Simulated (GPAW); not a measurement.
# O K edge of AgRhO2 (R-3m): cell size and cost

How large a supercell does the O K edge of AgRhO2 (R-3m) need, and what does it cost? The absorber has 3 Rh at 2.07 Å and 1 Ag at 2.15 Å (distorted tetrahedral, site symmetry 3m).

The runs were made apart and are set side by side; the one with the holes farthest apart serves as the reference. All curves get a further Gaussian of 1.5 eV full width, so that line shapes and meshes matter less.

### Step 1. Cost and result by level

| run | hole distance (Å) | k mesh | core time | raw zero (eV) | zero less the added terms (eV) | r.m.s. from the reference after the best shift (%) |
| --- | --- | --- | --- | --- | --- | --- |
| GPAW LDA, 12 atoms | 5.4 | 5×5×3 | 14 min | 534.6 | 525.8 | 4 |
| GPAW LDA, 28 atoms | 7.9 | 3×3×3 | 30 min | 534.5 | 525.7 | - |

Times are from shared hosts. The zero: total-energy differences, less 8.8 eV, the free-atom term for the hole's spin; LDA puts this hole about 4 eV below PBE, itself good to a few eV.

| E (eV) | GPAW LDA, 12 atoms | GPAW LDA, 28 atoms |
| --- | --- | --- |
| -2.00 | 0.01 | 0.01 |
| -1.25 | 0.08 | 0.10 |
| -0.50 | 0.53 | 0.62 |
| 0.25 | 1.65 | 1.79 |
| 1.00 | 2.54 | 2.55 |
| 1.75 | 2.02 | 1.93 |
| 2.50 | 0.89 | 0.87 |
| 3.25 | 0.28 | 0.27 |
| 4.00 | 0.22 | 0.20 |
| 4.75 | 0.37 | 0.38 |
| 5.50 | 0.54 | 0.55 |
| 6.25 | 0.71 | 0.71 |
| 7.00 | 0.89 | 0.93 |
| 7.75 | 1.12 | 1.15 |
| 8.50 | 1.46 | 1.41 |
| 9.25 | 1.76 | 1.69 |
| 10.00 | 1.76 | 1.74 |
| 10.75 | 1.46 | 1.50 |
| 11.50 | 1.17 | 1.19 |
| 12.25 | 0.97 | 0.99 |
| 13.00 | 0.82 | 0.84 |
| 13.75 | 0.70 | 0.70 |
| 14.50 | 0.64 | 0.61 |
| 15.25 | 0.64 | 0.61 |
| 16.00 | 0.69 | 0.66 |
| 16.75 | 0.73 | 0.71 |
| 17.50 | 0.71 | 0.71 |
| 18.25 | 0.63 | 0.65 |
| 19.00 | 0.53 | 0.56 |
| 19.75 | 0.46 | 0.48 |
| 20.50 | 0.45 | 0.46 |
| 21.25 | 0.48 | 0.49 |
| 22.00 | 0.56 | 0.57 |
| 22.75 | 0.65 | 0.66 |
| 23.50 | 0.74 | 0.74 |
| 24.25 | 0.81 | 0.80 |
| 25.00 | 0.88 | 0.87 |
| 25.75 | 0.92 | 0.91 |
| 26.50 | 0.94 | 0.93 |
| 27.25 | 0.94 | 0.94 |
| 28.00 | 0.94 | 0.94 |
| 28.75 | 0.96 | 0.95 |
| 29.50 | 1.00 | 1.00 |
| 30.25 | 1.07 | 1.06 |
| 31.00 | 1.14 | 1.14 |
| 31.75 | 1.17 | 1.18 |

### Step 2. Reading

The smallest cell differs from the reference by 4 % r.m.s. after a shift of 0.0 eV at 0.47 of its cost, so it already gives the shape. Its highest intensity below 16 eV lies at 1.1 eV against 1.0 eV. Whether the reference itself is converged wasn't tested.

 Lifetime broadening is put in by hand, and intensities beyond about 20 eV depend on it. Meshes are coarse enough for small ripples in AgRhO2 (R-3m) and AgRhO2 (R-3m). No gap over 0.35 eV is found on the unit cell's mesh (right for a metal, a fault of the functional for a small-gap or correlated insulator) in AgRhO2 (R-3m) and AgRhO2 (R-3m). Some cells keep the holes under 6.5 Å apart, so shapes are probably not fully converged. The structures are entries of the Materials Project (computed), used as given.

Wall times in the study that this comes from, which may hold more runs than are used here (GPAW, LDA, AgRhO2), on shared hosts:

| run | atoms | k-mesh | cutoff | spectrum's k-mesh | empty bands | core hole | hardware | wall time |
| --- | --- | --- | --- | --- | --- | --- | --- | --- |
| SCF | 4 | 9×9×9 | 500 eV | – | – | – | 4 MPI ranks of Intel Xeon 6975P-C (Granite Rapids) | 68 s |
| SCF | 28 | 3×3×3 | 500 eV | – | – | – | 4 MPI ranks of Intel Xeon 6975P-C (Granite Rapids) | 2.5 min |
| core-level spectrum | 28 | 3×3×3 | 500 eV | 3×3×3 | 259 | XCH | 4 MPI ranks of Intel Xeon 6975P-C (Granite Rapids) | 7.6 min |
| SCF | 28 | 3×3×3 | 600 eV | – | – | – | 4 MPI ranks of Intel Xeon 6975P-C (Granite Rapids) | 3.1 min |
| SCF | 4 | 9×9×9 | 500 eV | – | – | – | 4 MPI ranks of Arm Neoverse V2 | 1.9 min |
| SCF | 12 | 4×4×3 | 500 eV | – | – | – | 4 MPI ranks of Arm Neoverse V2 | 49 s |
| core-level spectrum | 12 | 4×4×3 | 500 eV | 5×5×3 | 113 | XCH | 4 MPI ranks of Arm Neoverse V2 | 3.6 min |

[Hosts, paths, dates, database ids (printed as entryN), source tags and the programs' standing remarks are cut or masked in the printed files.]
